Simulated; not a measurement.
# The CdS/CdSe superlattice along [001]: levels across the interface

Aim: core levels and layer-resolved states across the CdS/CdSe superlattice along [001]. Spin–orbit coupling is left out of the bands throughout.

Program: an electronic-structure code. Level of theory: DFT, LDA, plane-wave PAW, scalar-relativistic; PAW set soft_1. Results are calculated unless marked as measured.

## Step 1: Starting point

The cell holds 16 atoms: 8 Cd, 4 S and 4 Se. Its edges and angles: a = 4.233 Å, b = 4.233 Å, c = 23.947 Å, α = 90.0°, β = 90.0°, γ = 90.0°. It derives from CdS and CdSe. How the cell was made: superlattice; lower half CdS; upper half CdSe; 8 atomic planes a side; in-plane lattice 5.9868 Å as the cubic edge; in-plane lattice (Å): 5.9868. The structure's axis is c.

As a file:

```cif
data_structure
_symmetry_space_group_name_H-M 'P 1'
_symmetry_Int_Tables_number 1
_cell_length_a 4.2333
_cell_length_b 4.2333
_cell_length_c 23.9471
_cell_angle_alpha 90.000
_cell_angle_beta 90.000
_cell_angle_gamma 90.000
_cell_volume 429.15
loop_
_atom_site_label
_atom_site_type_symbol
_atom_site_fract_x
_atom_site_fract_y
_atom_site_fract_z
_atom_site_occupancy
Cd1 Cd 0.00000 0.00000 0.00000 1
S2 S 0.50000 0.00000 0.05913 1
Cd3 Cd 0.50000 0.50000 0.11826 1
S4 S 0.00000 0.50000 0.17739 1
Cd5 Cd 0.00000 0.00000 0.23652 1
S6 S 0.50000 0.00000 0.29564 1
Cd7 Cd 0.50000 0.50000 0.35477 1
S8 S 0.00000 0.50000 0.41390 1
Cd9 Cd 0.00000 0.00000 0.47303 1
Se10 Se 0.50000 0.00000 0.53890 1
Cd11 Cd 0.50000 0.50000 0.60477 1
Se12 Se 0.00000 0.50000 0.67064 1
Cd13 Cd 0.00000 0.00000 0.73652 1
Se14 Se 0.50000 0.00000 0.80239 1
Cd15 Cd 0.50000 0.50000 0.86826 1
Se16 Se 0.00000 0.50000 0.93413 1
```

## Step 2: Relaxation

Atoms near a foreign or missing neighbour move off the ideal sites, so they are relaxed first.

input.yaml

```yaml
crystal:
  lattice:
    - [4.2332865119, 0.0, 0.0]
    - [0.0, 4.2332865119, 0.0]
    - [0.0, 0.0, 23.9470847944]
  atoms:
    - { symbol: Cd, position: [0.0, 0.0, 0.0] }
    - { symbol: S, position: [0.5, 0.0, 0.0591288223] }
    - { symbol: Cd, position: [0.5, 0.5, 0.1182576445] }
    - { symbol: S, position: [0.0, 0.5, 0.1773864668] }
    - { symbol: Cd, position: [0.0, 0.0, 0.236515289] }
    - { symbol: S, position: [0.5, 0.0, 0.2956441113] }
    - { symbol: Cd, position: [0.5, 0.5, 0.3547729335] }
    - { symbol: S, position: [0.0, 0.5, 0.4139017558] }
    - { symbol: Cd, position: [0.0, 0.0, 0.4730305781] }
    - { symbol: Se, position: [0.5, 0.0, 0.5389017558] }
    - { symbol: Cd, position: [0.5, 0.5, 0.6047729335] }
    - { symbol: Se, position: [0.0, 0.5, 0.6706441113] }
    - { symbol: Cd, position: [0.0, 0.0, 0.736515289] }
    - { symbol: Se, position: [0.5, 0.0, 0.8023864668] }
    - { symbol: Cd, position: [0.5, 0.5, 0.8682576445] }
    - { symbol: Se, position: [0.0, 0.5, 0.9341288223] }
kpoints:
  mp_grid: { grid: [6, 6, 1] }
scf:
  occupations: { method: fermi_dirac, width: 0.02 }
  n_extra_bands: 16
hamiltonian:
  xc: lda
  pseudopotentials: { kind: paw, paw: { folder: soft_1 }, xc_functional: pbe }
output:
  forces: true
relax:
  f_tol: 0.03
  max_steps: 40
  cell: { fix: [a, b, angles] }
```

Run with:

```bash
$ dft run input.yaml --threads 4 --pin off --max-ram 11264MiB --backend cpu --events-out ev --progress --plain --runs-dir out
```

Numbers of over 12 decimals in the logs are rounded to 6 here.

Log:

```text
scf.n_extra_bands = 16 over 124 filled bands (N_el = 248.0): the run solves 140 bands
Engine: dft, aarch64-unknown-linux-gnu
Pseudopotentials: kind: paw
Pseudopotential: Cd, paw, valence charge 20, recommended cutoff 420 eV (normal), soft_1/Cd.paw
Pseudopotential: S, paw, valence charge 6, recommended cutoff 420 eV (normal), soft_1/S.paw
Pseudopotential: Se, paw, valence charge 16, recommended cutoff 420 eV (normal), soft_1/Se.paw
Functional definition: SPW92
  exchange = slater_x
  correlation = pw_c
Crystal: 16 atoms, lattice volume = 429.149 Å³
Basis set: ecut = 420 eV, 8305 PW (Γ)
Bands: 140, of which v1, the nominal top of the filled ones, is band 124 counted from 1 (123 counted from 0)
Symmetry: 8 space group operations
Space group: P-4m2 (ITA 115), of the structure as read, at distance tolerance 7.5e-5 Å
k-points: 10 of 36
Non-local potential: Cd, projectors of the file, l = 0: 3, l = 1: 2, l = 2: 2, l = 3: 1
Non-local potential: S, projectors of the file, l = 0: 2, l = 1: 2, l = 2: 1
Non-local potential: Se, projectors of the file, l = 0: 2, l = 1: 2, l = 2: 3, l = 3: 1
PAW form: soft (Blöchl's): semilocal exchange-correlation on the pseudo side does not see the compensation charge
PAW frozen core: Cd, regenerated for the run's functional, and the local potential with it (the file was generated under x = pbe(κ = 0.804, μ = 0.219515), c = pbe(β = 0.066725))
PAW frozen core: S, regenerated for the run's functional, and the local potential with it (the file was generated under x = pbe(κ = 0.804, μ = 0.219515), c = pbe(β = 0.066725))
PAW frozen core: Se, regenerated for the run's functional, and the local potential with it (the file was generated under x = pbe(κ = 0.804, μ = 0.219515), c = pbe(β = 0.066725))
PAW one-centre angular grid: Cd, 590 points (default); XC on 64 Gauss nodes
PAW one-centre angular grid: S, 110 points (default); XC on 64 Gauss nodes
PAW one-centre angular grid: Se, 590 points (default); XC on 64 Gauss nodes
Initial density: superposition of atomic densities (chi_scale 0.1, normalization cell, long waves of neutral atoms (reshape's long-wave potential 3.18 eV rms, cloud 2.64 Å wide))
Initial wavefunctions: pseudopotential atomic-orbital guess
Functional: x = slater, c = lda
SCF iter   1: F=—  HF=-89966.382822 eV  |F-HF|=—  |Δ(HF+E_count)|=         —  Δρ=3.95e-2  dr2=7.10e0  ethr=3.10e-3  ⟨swp⟩=6.0  Hψ=5041  notcnv=0
preconditioner: auto → LDOS  [metal: Δε(μ)=0.041 eV  Ē_g=11.040 eV  σ=0.020 eV  W_gap=0.44  n_scr=122 (ndim 8)  ℏωp=21.5 eV  f_vac=0.127  D(μ)=1.64/eV (n_scr^D=6)  β→1.0]
SCF iter   2: F=—  HF=-89966.315293 eV  |F-HF|=—  |Δ(HF+E_count)|=   6.75e-2  Δρ=3.89e-2  dr2=6.70e0  ethr=2.86e-3  ⟨swp⟩=3.0  Hψ=3041  notcnv=0  defer=89
preconditioner: auto → Resta (q_TF=auto, 2.490 Å⁻¹)  ε∞=5.6  [insulator: Δε(μ)=0.569 eV  Ē_g=10.033 eV  σ=0.020 eV  W_gap=1.00  n_scr=122 (ndim 8)  ℏωp=21.5 eV  f_vac=0.167  D(μ)=0.00/eV (n_scr^D=0)  ε∞_Penn≈5.6  β→0.5]
SCF iter   3: F=—  HF=-89963.758207 eV  |F-HF|=—  |Δ(HF+E_count)|=    2.56e0  Δρ=6.74e-3  dr2=1.16e-1  ethr=2.70e-3  ⟨swp⟩=4.0  Hψ=3033  notcnv=0  defer=85
SCF iter   4: F=—  HF=-89963.721326 eV  |F-HF|=—  |Δ(HF+E_count)|=   3.69e-2  Δρ=1.17e-3  dr2=7.45e-3  ethr=4.66e-5  ⟨swp⟩=2.4  Hψ=2658  notcnv=0  defer=86
SCF iter   5: F=—  HF=-89963.720510 eV  |F-HF|=—  |Δ(HF+E_count)|=   8.16e-4  Δρ=3.31e-4  dr2=5.63e-4  ethr=3.00e-6  ⟨swp⟩=2.3  Hψ=2071  notcnv=0  defer=86
SCF iter   6: F=—  HF=-89963.720578 eV  |F-HF|=—  |Δ(HF+E_count)|=   6.86e-5  Δρ=1.05e-4  dr2=7.95e-5  ethr=2.27e-7  ⟨swp⟩=2.0  Hψ=2084  notcnv=0  defer=86
SCF iter   7: F=—  HF=-89963.720721 eV  |F-HF|=—  |Δ(HF+E_count)|=   1.42e-4  Δρ=4.73e-5  dr2=1.22e-5  ethr=3.20e-8  ⟨swp⟩=2.0  Hψ=2360  notcnv=0  defer=86
SCF iter   8: F=—  HF=-89963.720719 eV  |F-HF|=—  |Δ(HF+E_count)|=   1.37e-6  Δρ=1.66e-5  dr2=1.11e-6  ethr=4.91e-9  ⟨swp⟩=2.1  Hψ=2495  notcnv=0  defer=86
SCF iter   9: F=—  HF=-89963.720720 eV  |F-HF|=—  |Δ(HF+E_count)|=   2.29e-7  Δρ=4.54e-6  dr2=1.18e-7  ethr=4.46e-10  ⟨swp⟩=2.0  Hψ=2474  notcnv=0  defer=86
SCF iter  10: F=-89963.720720 eV  HF=-89963.720720 eV  |F-HF|=5.89e-9  |Δ(HF+E_count)|=   4.20e-8  Δρ=1.49e-6  dr2=1.73e-8  ethr=4.03e-11  ⟨swp⟩=4.3  Hψ=4687  notcnv=0
SCF 1 converged in 10 iterations: F = -89963.720720 eV  dr2 = 1.73e-8
  greatest PAW one-centre occupation: 1.001 electrons in one spin orbital (limit 2), on the Cd atom at site 12 (counted from 0), in its partial waves of l = 0
relax step   1: F+E_penalty+E_count = -89963.72071965 eV  Δ(F+E_penalty+E_count) = +0.000e0 eV  max|allowed force component| = 5.123e-2 eV/Å  Δτ_max = 0.0000 Å  P = -2.961 GPa  Ω = 429.149 Å³  fix = [a, b, alpha, beta, gamma]  reactions: a -2.937, b -2.937 GPa  (10 SCF iters, dr2 threshold 1.00e-7 eV, accepted)
Crystal: 16 atoms, lattice volume = 407.811 Å³
Basis set: ecut = 420 eV, 7909 PW (Γ)
Initial density: handed on by an earlier stage of this run
Initial wavefunctions: those handed on with the density
iter 1 solved again at ethr=5.56e-5 eV; its pass at ethr=3.10e-3 eV (dr2=1.38e-1 eV) is discarded
SCF iter   1: F=—  HF=-89963.923936 eV  |F-HF|=—  |Δ(HF+E_count)|=         —  Δρ=3.50e-3  dr2=1.38e-1  ethr=5.56e-5  ⟨swp⟩=3.4  Hψ=8804  notcnv=0
preconditioner: auto → Resta (q_TF=auto, 2.511 Å⁻¹)  ε∞=5.2  [insulator: Δε(μ)=0.484 eV  Ē_g=10.762 eV  σ=0.020 eV  W_gap=1.00  n_scr=114 (ndim 8)  ℏωp=22.1 eV  f_vac=0.143  D(μ)=0.00/eV (n_scr^D=0)  ε∞_Penn≈5.2]
SCF iter   2: F=—  HF=-89963.900989 eV  |F-HF|=—  |Δ(HF+E_count)|=   2.29e-2  Δρ=1.82e-3  dr2=2.03e-2  ethr=5.56e-5  ⟨swp⟩=3.9  Hψ=2085  notcnv=0  defer=6
SCF iter   3: F=—  HF=-89963.898206 eV  |F-HF|=—  |Δ(HF+E_count)|=   2.78e-3  Δρ=5.73e-4  dr2=1.69e-3  ethr=8.17e-6  ⟨swp⟩=2.8  Hψ=2550  notcnv=0  defer=83
SCF iter   4: F=—  HF=-89963.898120 eV  |F-HF|=—  |Δ(HF+E_count)|=   8.63e-5  Δρ=1.66e-4  dr2=2.43e-4  ethr=6.80e-7  ⟨swp⟩=2.0  Hψ=2258  notcnv=0  defer=83
SCF iter   5: F=—  HF=-89963.898005 eV  |F-HF|=—  |Δ(HF+E_count)|=   1.15e-4  Δρ=7.43e-5  dr2=3.15e-5  ethr=9.78e-8  ⟨swp⟩=2.0  Hψ=2443  notcnv=0  defer=84
SCF iter   6: F=—  HF=-89963.898004 eV  |F-HF|=—  |Δ(HF+E_count)|=   1.06e-6  Δρ=3.49e-5  dr2=4.79e-6  ethr=1.27e-8  ⟨swp⟩=2.0  Hψ=2416  notcnv=0  defer=84
SCF iter   7: F=-89963.898006 eV  HF=-89963.898006 eV  |F-HF|=6.74e-8  |Δ(HF+E_count)|=   2.14e-6  Δρ=8.38e-6  dr2=3.66e-7  ethr=6.45e-10  ⟨swp⟩=4.9  Hψ=5231  notcnv=0
SCF 2 converged in 7 iterations: F = -89963.898006 eV  dr2 = 3.66e-7
  greatest PAW one-centre occupation: 1.001 electrons in one spin orbital (limit 2), on the Cd atom at site 14 (counted from 0), in its partial waves of l = 0
relax step   2: F+E_penalty+E_count = -89963.89800591 eV  Δ(F+E_penalty+E_count) = -1.773e-1 eV  max|allowed force component| = 1.275e-1 eV/Å  Δτ_max = 0.0499 Å  P = -0.215 GPa  Ω = 407.811 Å³  energy of the carried Pulay correction = +2.767e-3 eV  fix = [a, b, alpha, beta, gamma]  reactions: a -0.511, b -0.511 GPa  (7 SCF iters, dr2 threshold 1.60e-6 eV, accepted)
Crystal: 16 atoms, lattice volume = 409.764 Å³
Basis set: ecut = 420 eV, 7957 PW (Γ)
iter 1 solved again at ethr=1.43e-5 eV; its pass at ethr=3.10e-3 eV (dr2=3.53e-2 eV) is discarded
SCF iter   1: F=—  HF=-89963.918763 eV  |F-HF|=—  |Δ(HF+E_count)|=         —  Δρ=3.89e-3  dr2=3.51e-2  ethr=1.43e-5  ⟨swp⟩=2.8  Hψ=6497  notcnv=0
preconditioner: auto → Resta (q_TF=auto, 2.509 Å⁻¹)  ε∞=5.2  [insulator: Δε(μ)=0.573 eV  Ē_g=10.736 eV  σ=0.020 eV  W_gap=1.00  n_scr=122 (ndim 8)  ℏωp=22.0 eV  f_vac=0.151  D(μ)=0.00/eV (n_scr^D=0)  ε∞_Penn≈5.2]
SCF iter   2: F=—  HF=-89963.908278 eV  |F-HF|=—  |Δ(HF+E_count)|=   1.05e-2  Δρ=1.75e-3  dr2=6.18e-3  ethr=1.41e-5  ⟨swp⟩=3.0  Hψ=2432  notcnv=0
SCF iter   3: F=—  HF=-89963.906879 eV  |F-HF|=—  |Δ(HF+E_count)|=   1.40e-3  Δρ=3.25e-4  dr2=2.75e-4  ethr=2.49e-6  ⟨swp⟩=2.3  Hψ=2384  notcnv=0
SCF iter   4: F=—  HF=-89963.907235 eV  |F-HF|=—  |Δ(HF+E_count)|=   3.56e-4  Δρ=1.16e-4  dr2=5.02e-5  ethr=1.11e-7  ⟨swp⟩=2.1  Hψ=2736  notcnv=0
SCF iter   5: F=—  HF=-89963.907220 eV  |F-HF|=—  |Δ(HF+E_count)|=   1.48e-5  Δρ=3.37e-5  dr2=4.43e-6  ethr=2.02e-8  ⟨swp⟩=2.2  Hψ=2588  notcnv=0
SCF iter   6: F=-89963.907220 eV  HF=-89963.907220 eV  |F-HF|=4.55e-8  |Δ(HF+E_count)|=   4.22e-8  Δρ=1.43e-5  dr2=9.25e-7  ethr=4.09e-10  ⟨swp⟩=5.0  Hψ=6324  notcnv=0
SCF 3 converged in 6 iterations: F = -89963.907220 eV  dr2 = 9.25e-7
relax step   3: F+E_penalty+E_count = -89963.90722023 eV  Δ(F+E_penalty+E_count) = -9.214e-3 eV  max|allowed force component| = 1.455e-2 eV/Å  Δτ_max = 0.0669 Å  P = -0.511 GPa  Ω = 409.764 Å³  energy of the carried Pulay correction = +2.508e-3 eV  fix = [a, b, alpha, beta, gamma]  reactions: a -0.765, b -0.765 GPa  (6 SCF iters, dr2 threshold 1.02e-6 eV, accepted)
Initial wavefunctions: pseudopotential atomic-orbital guess (no wavefunctions were taken with the density)
iter 1 solved again at ethr=3.08e-7 eV; its pass at ethr=3.10e-3 eV (dr2=7.63e-4 eV) is discarded
SCF iter   1: F=—  HF=-89963.904999 eV  |F-HF|=—  |Δ(HF+E_count)|=         —  Δρ=6.07e-5  dr2=2.98e-6  ethr=3.08e-7  ⟨swp⟩=4.0  Hψ=9302  notcnv=0
preconditioner: auto → Resta (q_TF=auto, 2.509 Å⁻¹)  ε∞=5.2  [insulator: Δε(μ)=0.576 eV  Ē_g=10.736 eV  σ=0.020 eV  W_gap=1.00  n_scr=122 (ndim 8)  ℏωp=22.0 eV  f_vac=0.150  D(μ)=0.00/eV (n_scr^D=0)  ε∞_Penn≈5.2]
SCF iter   2: F=—  HF=-89963.904822 eV  |F-HF|=—  |Δ(HF+E_count)|=   1.78e-4  Δρ=3.10e-5  dr2=1.13e-6  ethr=1.20e-9  ⟨swp⟩=2.7  Hψ=2708  notcnv=0
SCF iter   3: F=—  HF=-89963.904822 eV  |F-HF|=—  |Δ(HF+E_count)|=   3.19e-7  Δρ=9.51e-6  dr2=1.71e-7  ethr=4.56e-10  ⟨swp⟩=2.1  Hψ=1927  notcnv=0
SCF iter   4: F=—  HF=-89963.904822 eV  |F-HF|=—  |Δ(HF+E_count)|=   1.10e-8  Δρ=1.70e-6  dr2=1.86e-8  ethr=6.88e-11  ⟨swp⟩=2.1  Hψ=2423  notcnv=0
SCF iter   5: F=—  HF=-89963.904822 eV  |F-HF|=—  |Δ(HF+E_count)|=   4.54e-9  Δρ=8.81e-7  dr2=3.54e-9  ethr=7.51e-12  ⟨swp⟩=2.0  Hψ=2490  notcnv=0
SCF iter   6: F=—  HF=-89963.904822 eV  |F-HF|=—  |Δ(HF+E_count)|=  3.93e-10  Δρ=1.98e-7  dr2=1.86e-10  ethr=1.43e-12  ⟨swp⟩=2.0  Hψ=2563  notcnv=0
SCF iter   7: F=-89963.904822 eV  HF=-89963.904822 eV  |F-HF|=5.82e-11  |Δ(HF+E_count)|=  1.46e-11  Δρ=4.78e-8  dr2=1.12e-11  ethr=1.00e-12  ⟨swp⟩=4.5  Hψ=5121  notcnv=0
SCF 4 converged in 7 iterations: F = -89963.904822 eV  dr2 = 1.12e-11
relax step   4: F+E_penalty+E_count = -89963.90482194 eV  Δ(F+E_penalty+E_count) = +2.398e-3 eV  max|allowed force component| = 1.459e-2 eV/Å  Δτ_max = 0.0000 Å  P = -0.511 GPa  Ω = 409.764 Å³  fix = [a, b, alpha, beta, gamma]  reactions: a -0.764, b -0.764 GPa  stress off target by 4.39e-3 GPa on what of the cell is left free  SCF on the basis re-selected at this cell (its energy is not comparable with the rows above)  (7 SCF iters)
basis re-selected at this cell: Δ(F+E_penalty+E_count) = +2.398e-3 eV, ΔP = -0.001 GPa vs the last step (what re-selecting the basis moved, of the pressure what is left beyond the Pulay correction that the steps carried, after the strain that the cell walked since its last selection, with what the two solves' SCF thresholds leave and, on support functions, any second-order correction that the steps lacked; it is no measure of the basis error at this ecutwfc). The dense FFT grid was sized anew with the basis: this SCF ran on 30×30×160 points, the steps before it on 30×30×162, so part of this shift can come from that change (see relax.cell in the input reference). [rest of the remark cut]
SCF converged after 7 iterations
Free energy (F): -89963.904822 eV
Harris-Foulkes:  -89963.904822 eV  (|F-HF|=5.82e-11)
Internal energy: -89963.904822 eV  (E = F + TS)
E sigma→0 (E₀):  -89963.904822 eV
Entropy (-TS):   -0.000000 eV (-0.000 meV/atom)
Fermi energy:    7.641280 eV
--- Per-component energies (eV) ---
  E_band       = -5598.006761
  E_kinetic    = 4400.501070
  E_local      = -45602.965463  (includes V_loc(G=0)·N_el)
  E_nonlocal   = -242.272498
  E_hartree    = 21697.087540
  E_xc         = -1939.178484
  E_vxc        = -2265.612940  (∫ρ·V_xc dr)
  E_paw        = -42193.803933  (= ΣΔE_a)
  E_vpaw       = -5281.833184  (= ΣTr[D̂ρ^β])
  E_aug_tail   = 0.000976  (compensation charges beyond the density's cutoff)
  E_ewald      = -26098.888815
  E_core_change = 15.614786  (= ΣΔE_core)
  E_smearing   = -0.000000  (= −TS)
  E_closure    = 0.000000  (closes the sum)
  Σ components = -89963.904822   (vs F -89963.904822, Δ=0.00e0)
--- Forces (eV/Å), atoms counted from 1 ---
  atom   1  Cd    -0.00000000    -0.00000000    -0.01459269
  atom   2  S      0.00000000     0.00000000    -0.01094204
  atom   3  Cd    -0.00000000    -0.00000000     0.00354151
  atom   4  S      0.00000000     0.00000000     0.00345955
  atom   5  Cd    -0.00000000    -0.00000000     0.00000000
  atom   6  S      0.00000000     0.00000000    -0.00345955
  atom   7  Cd    -0.00000000    -0.00000000    -0.00354151
  atom   8  S      0.00000000     0.00000000     0.01094204
  atom   9  Cd    -0.00000000    -0.00000000     0.01459269
  atom  10  Se     0.00000000     0.00000000     0.01128523
  atom  11  Cd    -0.00000000    -0.00000000    -0.00419822
  atom  12  Se     0.00000000     0.00000000    -0.00432119
  atom  13  Cd    -0.00000000    -0.00000000     0.00000000
  atom  14  Se     0.00000000     0.00000000     0.00432119
  atom  15  Cd    -0.00000000    -0.00000000     0.00419822
  atom  16  Se     0.00000000     0.00000000    -0.01128523
  max |Σ_I F_I| component: 3.06e-16 eV/Å
--- Stress (GPa, compression-positive) ---
       -0.764451       0.000000       0.000000
        0.000000      -0.764451       0.000000
        0.000000       0.000000      -0.004388
  P = ⅓ Tr σ = -0.5111 GPa (-5.111 kbar)
--- Relaxed structure (3 steps of the walk, 3 accepted, 1 SCFs on fresh bases) ---
  F+E_penalty+E_count = -89963.90482194 eV   max|allowed force component| = 1.459e-2 eV/Å   (the final SCF, on the basis selected at the relaxed cell)
  cell:  # Å, volume = 409.7640 Å³
    - [4.2332865119, 0.0, 0]
    - [0.0, 4.2332865119, 0.0]
    - [0, 0.0, 22.865382]
  atoms:
    - { symbol: Cd, position: [0, 0.0, 0.000709258] }
    - { symbol: S, position: [0.500000, 0.0, 0.059855] }
    - { symbol: Cd, position: [0.500000, 0.500000, 0.118783] }
    - { symbol: S, position: [0, 0.500000, 0.177627] }
    - { symbol: Cd, position: [0, 0.0, 0.236515] }
    - { symbol: S, position: [0.500000, 0.0, 0.295404] }
    - { symbol: Cd, position: [0.500000, 0.500000, 0.354247] }
    - { symbol: S, position: [0, 0.500000, 0.413176] }
    - { symbol: Cd, position: [0, 0.0, 0.472321] }
    - { symbol: Se, position: [0.500000, 0.0, 0.538270] }
    - { symbol: Cd, position: [0.500000, 0.500000, 0.604310] }
    - { symbol: Se, position: [0, 0.500000, 0.670436] }
    - { symbol: Cd, position: [0, 0.0, 0.736515] }
    - { symbol: Se, position: [0.500000, 0.0, 0.802594] }
    - { symbol: Cd, position: [0.500000, 0.500000, 0.868721] }
    - { symbol: Se, position: [0, 0.500000, 0.934760] }
```

The job ended after 70 s (4 threads of Arm Neoverse V1, shared host; peak memory 1.5 GiB).

The steps of the relaxation:

```tsv
step	energy less that of the first step (eV)	largest force component (eV/Å)	pressure (GPa)	volume (Å³)
1	0.0000	0.0512	-2.96	429.15
2	-0.1773	0.1275	-0.21	407.81
3	-0.1865	0.0146	-0.51	409.76
4*	-0.1841	0.0146	-0.51	409.76
```

Relaxation steps marked * repeat the geometry before them on a plane-wave basis chosen anew for their cell, so energy and pressure can jump there.

The run keeps the 8 symmetry operations that it works with, so distortions that break them were not tested.

```tsv
cell as run	before	after	change
a (Å)	4.233	4.233	+0.0 %
b (Å)	4.233	4.233	+0.0 %
c (Å)	23.947	22.865	-4.5 %
volume (Å³/atom)	26.82	25.61	-4.5 %
```

The atoms that moved most (Å, as changes of fractional coordinates times the final cell):

```tsv
atom	dx	dy	dz	length
S8	0.000	0.000	-0.017	0.017
S2	0.000	0.000	0.017	0.017
Cd9	0.000	0.000	-0.016	0.016
Cd1	0.000	0.000	0.016	0.016
Se10	0.000	0.000	-0.014	0.014
Se16	0.000	0.000	0.014	0.014
Cd3	0.000	0.000	0.012	0.012
Cd7	0.000	0.000	-0.012	0.012
```

This step gave:

* free energy: -89963.9048 eV
* Fermi energy: 7.641 eV
* gap by band count: 0.5757 eV
* symmetry operations: 8
* pressure: -0.5111 GPa

The relaxation ends with a largest force component of 0.015 eV/Å.

(Continued in part 2 of 3.)

[Logs are printed without paths, hosts, clocks, repeated set-up lines and the standing remarks that a program may print on its own settings, such as how far it seeks lower states.]

[Hosts, paths, dates, database ids (printed as entryN), source tags and the programs' standing remarks are cut or masked in the printed files.]

[Maps of the electrostatic potential energy from the program leave out the sawtooth potential of an applied field or a dipole correction, so their vacuum need not be flat; work functions include it.]
